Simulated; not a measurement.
# One crystal, many levels of theory: Te2Mo (layers cut from the bulk crystal), part 2 of 2

Wanted: a ladder of band gaps for Te2Mo (layers cut from the bulk crystal), from density functionals to G0W0.

Density functionals, hybrids and G0W0, plane waves, PAW. Known limits of the many-body steps: finite bands, screening cutoff and k mesh; no spin-orbit coupling in G0W0.

So far. Step 4 (r2SCAN on the 6×6×1 mesh): Over mesh and listed points the gap is 0.727 eV, from k = Γ to k = (0.222, 0.222, 0.000). The least direct gap found is 1.125 eV, at k = (0.333, 0.333, 0.000). On the 6×6×1 mesh alone the same run gives 0.764 eV, so that mesh misses an edge of r2SCAN: 0.764 − 0.727 = +0.037 eV. r2SCAN against PBEsol: 0.727 − 0.551 = +0.176 eV.

In doubt: masses and optical values from hybrid runs of this build are listed as unsure, which bears on the screening that GW takes from such a start.

## 6. G0W0@PBEsol, 9×9×1 mesh, 1637 empty bands, screening to 100 eV

G0W0 replaces the xc potential by a self-energy built once from the orbitals of the start. Levels are corrected in the window of bands that the input names, at points of the mesh.

This step: G0W0 on PBEsol, plane waves, PAW.

input.yaml

```yaml
crystal:
  lattice:
    - [3.4364759577, 0.0, 0.0]
    - [-1.7182379789, 2.9760754789, 0.0]
    - [0.0, 0.0, 70.5]
  atoms:
    - { symbol: Te, position: [0.3333333333, 0.6666666667, 0.3323886752] }
    - { symbol: Mo, position: [0.6666666667, 0.3333333333, 0.3581347587] }
    - { symbol: Te, position: [0.3333333333, 0.6666666667, 0.3839389242] }
    - { symbol: Te, position: [0.6666666667, 0.3333333333, 0.4270085572] }
    - { symbol: Mo, position: [0.3333333333, 0.6666666667, 0.4527494713] }
    - { symbol: Te, position: [0.6666666667, 0.3333333333, 0.4784922028] }
    - { symbol: Te, position: [0.3333333333, 0.6666666667, 0.5215077972] }
    - { symbol: Mo, position: [0.6666666667, 0.3333333333, 0.5472505287] }
    - { symbol: Te, position: [0.3333333333, 0.6666666667, 0.5729914428] }
    - { symbol: Te, position: [0.6666666667, 0.3333333333, 0.6160610758] }
    - { symbol: Mo, position: [0.3333333333, 0.6666666667, 0.6418652413] }
    - { symbol: Te, position: [0.6666666667, 0.3333333333, 0.6676113248] }
  periodic: [true, true, false]
kpoints:
  mp_grid: { grid: [9, 9, 1] }
hamiltonian:
  xc: pbesol
scf:
  occupations: { method: fixed }
  convergence: { dr2_threshold: 1.0e-10 }
gw:
  n_empty_bands: 1637
  ecut_chi: 100.0
  qp_bands: [v2, c2]
  qp_kpoints: band_edges
  screening: { model: contour_deformation }
```

Run with:

```bash
dft run input.yaml --threads 32 --pin off --max-ram 129024MiB --backend cuda --events-out ev --progress --plain --runs-dir out --devices 1 --max-vram 157GiB  # rebuilt from the run's record
```

Numbers of over 12 decimals in the logs are rounded to 6 here.

What it wrote:

```text
GPUs: using 1 of 1 available (devices: 1).
[...]
Crystal: 12 atoms, lattice volume = 721.018 Å³
Basis set: ecut = 420 eV, 13999 PW (Γ)
Bands: 111, of which v1, the nominal top of the filled ones, is band 92 counted from 1 (91 counted from 0)
Symmetry: 12 space group operations
[...]
k-points: 12 of 81
[...]
1    94     -2.2024   -13.0414    -4.0290   -17.4073  0.7301    -1.8618    -1.8654  root
[...]
11    91     -4.8905   -17.9169     0.1751   -17.8611  0.7154    -4.7715    -4.7712  root
    11    92     -4.7656   -18.2502     0.0801   -18.3290  0.7177    -4.6070    -4.6066  root
    11    93     -3.7700   -12.8602    -3.4823   -16.7018  0.7459    -3.4082    -3.4107  root
    11    94     -3.5542   -15.4254    -3.9721   -19.8766  0.7116    -3.0690    -3.0752  root
[key lines of the parts left out:]
SCF converged after 16 iterations
Free energy (F): -74805.148246 eV
Fermi energy:    -4.579151 eV
```

It took 4.5 min on 1 × NVIDIA GB200 with 32 threads of Arm Neoverse V2, shared host; peak memory 13 GiB.

Numbers from this step:

```
bands summed                                    : 1729
plane waves in the screening matrix             : 1621
G0W0 gap over the corrected points              : 0.9488 eV
k of the valence top                            : 0, 0, 0
k of the conduction bottom                      : 0.2222, 0.2222, 0
starting gap on the mesh                        : 0.5980 eV
Z at the valence top                            : 0.7397
Z at the conduction bottom                      : 0.7326
least direct G0W0 gap over the corrected points : 1.196 eV
```

Over 11 of 12 irreducible mesh points the G0W0 gap is 0.949 eV, from k = Γ to k = (0.222, 0.222, 0.000). The PBEsol gap of this run on the mesh is 0.598 eV. The two states that bound the G0W0 gap lie that far apart at the start, so the correction of the gap is 0.949 − 0.598 = +0.351 eV.

## 7. G0W0@HSE06, 9×9×1 mesh, 760 empty bands, screening to 60 eV

This step: G0W0 on HSE06, plane waves, PAW.

Edit input.yaml of step 6 so:

```diff
@@ -22,9 +22,8 @@
 hamiltonian:
-  xc: pbesol
+  xc: hse06
 scf:
   occupations: { method: fixed }
-  convergence: { dr2_threshold: 1.0e-10 }
 gw:
-  n_empty_bands: 1637
-  ecut_chi: 100.0
+  n_empty_bands: 760
+  ecut_chi: 60
   qp_bands: [v2, c2]
```

What it wrote:

```text
GPUs: using 1 of 1 available (devices: 1).
[...]
Crystal: 12 atoms, lattice volume = 721.018 Å³
Basis set: ecut = 420 eV, 13999 PW (Γ)
Bands: 111, of which v1, the nominal top of the filled ones, is band 92 counted from 1 (91 counted from 0)
Symmetry: 12 space group operations
[...]
k-points: 12 of 81
[...]
1    92     -4.8866   -16.9988     0.9645   -16.2964  0.7869    -4.6253    -4.6245  root
     1    93     -1.8904   -12.8047    -3.6521   -16.7693  0.7549    -1.5752    -1.5779  root
     1    94     -1.8777   -12.8586    -3.6259   -16.8318  0.7611    -1.5276    -1.5304  root
[...]
11    91     -5.1285   -17.8994     0.4385   -17.8433  0.7484    -4.7479    -4.7461  root
    11    92     -4.9970   -18.1944     0.3715   -18.2455  0.7509    -4.5762    -4.5743  root
    11    93     -3.5903   -12.4765    -3.2372   -16.0638  0.7748    -3.2385    -3.2402  root
    11    94     -3.3372   -15.2257    -3.5899   -19.2796  0.7459    -2.8694    -2.8732  root
```

Elapsed: 4 min, on 1 × NVIDIA GB200 with 32 threads; peak memory 9.3 GiB; 14 min of CPU time.

This step gave:

* bands summed: 852
* plane waves in the screening matrix: 749
* G0W0 gap over the corrected points: 0.9809 eV
* k of the valence top: 0, 0, 0
* k of the conduction bottom: 0.2222, 0.2222, 0
* starting gap on the mesh: 0.9762 eV
* Z at the valence top: 0.7639
* Z at the conduction bottom: 0.7640
* least direct G0W0 gap over the corrected points: 1.334 eV

Over 9 of 12 irreducible mesh points the G0W0 gap is 0.981 eV, from k = Γ to k = (0.222, 0.222, 0.000). The HSE06 gap of this run on the mesh is 0.976 eV. The two states that bound the G0W0 gap lie that far apart at the start, so the correction of the gap is 0.981 − 0.976 = +0.005 eV. G0W0@HSE06 against G0W0@PBEsol with 1729 bands: 0.981 − 0.949 = +0.032 eV. The runs also differ in empty bands (1637 and 760) and screening cutoff (eV) (100.0 and 60), so how much of this comes from the start alone is not known.

## 8. Gap and time by level

Each gap is the least one over the points named; times are wall times on shared hosts, not benchmarks. A G0W0 time includes the run's own self-consistent start. Runs with listed points see these and the mesh alone, so an edge that moves elsewhere is missed. Rows marked * are further runs, not shown as steps, whose inputs differ from the G0W0 step on the same start in the columns given; solver thresholds can differ too.

```
       level   mesh       files, cutoff  bands summed, screening                            points  gap (eV)            valence top      conduction bottom  least direct gap (eV)     time
      PBEsol  6×6×1  soft_2 PAW, 420 eV                        -                     mesh and path     0.551  (0.083, 0.000, 0.000)  (0.222, 0.222, 0.000)                  0.994      2 s
  PBEsol+SOC  6×6×1  soft_2 PAW, 420 eV                        -            mesh and listed points     0.590                      Γ  (0.222, 0.222, 0.000)                  0.949    3.2 s
      r2SCAN  6×6×1  soft_2 PAW, 500 eV                        -            mesh and listed points     0.727                      Γ  (0.222, 0.222, 0.000)                  1.125    2.4 s
       HSE06  6×6×1  soft_2 PAW, 420 eV                        -            mesh and listed points     0.975                      Γ  (0.222, 0.222, 0.000)                  1.407     22 s
G0W0@PBEsol*  9×9×1  soft_2 PAW, 420 eV               759, 55 eV  11 of 12 irreducible mesh points     0.874                      Γ  (0.222, 0.222, 0.000)                  1.146     77 s
 G0W0@PBEsol  9×9×1  soft_2 PAW, 420 eV             1729, 100 eV  11 of 12 irreducible mesh points     0.949                      Γ  (0.222, 0.222, 0.000)                  1.196  4.5 min
  G0W0@HSE06  9×9×1  soft_2 PAW, 420 eV               852, 60 eV   9 of 12 irreducible mesh points     0.981                      Γ  (0.222, 0.222, 0.000)                  1.334    4 min
```

## 9. What came out

| Item | Value |
| --- | --- |
| PBEsol, over mesh and path | 0.551 eV |
| PBEsol+SOC, over mesh and listed points | 0.590 eV |
| r2SCAN, over mesh and listed points | 0.727 eV |
| HSE06, over mesh and listed points | 0.975 eV |
| G0W0@PBEsol (1729 bands, 9×9×1), over 11 of 12 irreducible mesh points | 0.949 eV |
| G0W0@HSE06, over 9 of 12 irreducible mesh points | 0.981 eV |
| known limits | finite bands, screening cutoff and k mesh; no spin-orbit coupling in G0W0 |

In words: The rows run from 0.551 eV (PBEsol) to 0.981 eV (G0W0@HSE06). They differ in mesh, plane-wave cutoff, bands and screening cutoff of G0W0 and the points over which the gap was sought as well as in level, so only pairs that share these are like for like. G0W0@PBEsol (1729 bands, 9×9×1) moves the gap of its own start on the mesh by 0.949 − 0.598 = +0.351 eV, between the same two levels. Over mesh and path, PBEsol puts the valence top at k = (0.083, 0.000, 0.000), where no G0W0 correction was computed. The G0W0 gap over the whole zone is therefore not known from this run; at its settings it can only be equal to or under the 0.949 eV found, and no correction is carried over from another point. For the start itself the gap is 0.551 eV over mesh and path and 0.598 eV on the mesh of the G0W0 run, in runs that differ in mesh (6×6×1 and 9×9×1). G0W0@HSE06 moves the gap of its own start on the mesh by 0.981 − 0.976 = +0.005 eV, between the same two levels. Both edges that HSE06 shows over mesh and listed points lie at k points of the 9×9×1 mesh. Levels at other points were not corrected, so a lower G0W0 gap elsewhere in the zone is not ruled out. What spin-orbit coupling does to the G0W0 levels was not computed, so no sum with the G0W0 gap is formed. For G0W0@PBEsol: from 759 bands and 55 eV to 1729 bands and 100 eV the gap moves by 0.949 − 0.874 = +0.075 eV; bands and screening cutoff rise together, so their parts are not told apart. Two runs can't test a law of convergence, so the limit is not known. The other G0W0 rows are shown at one basis each (852 bands), so their distance from the limit is not known here. For the further run with 759 bands on the 9×9×1 mesh, the program warns: eigensolver not converged. The G0W0 runs are scalar-relativistic. No pair of G0W0 runs that differ in the mesh alone is shown (9×9×1 is a supercell whose nearest images lie 31 Å apart), so the error from the mesh is not known here. G0W0 is shown with one set of atomic data (soft_2 PAW), so the error from the files is not known here.

[Paths, hosts, dates, memory and timing lines, banners, echoed tables and standing remarks are left out of the program output.]

[Logs are printed without paths, hosts, clocks, repeated set-up lines and the standing remarks that a program may print on its own settings, such as how far it seeks lower states.]

[Runs of the session that timed out or met a known fault of the program may be left out.]

[Cells called generated may have been cut or substituted from an entry of the Crystallography Open Database or the Materials Project.]

[Hosts, paths, dates, database ids (printed as entryN), source tags and the programs' standing remarks are cut or masked in the printed files.]
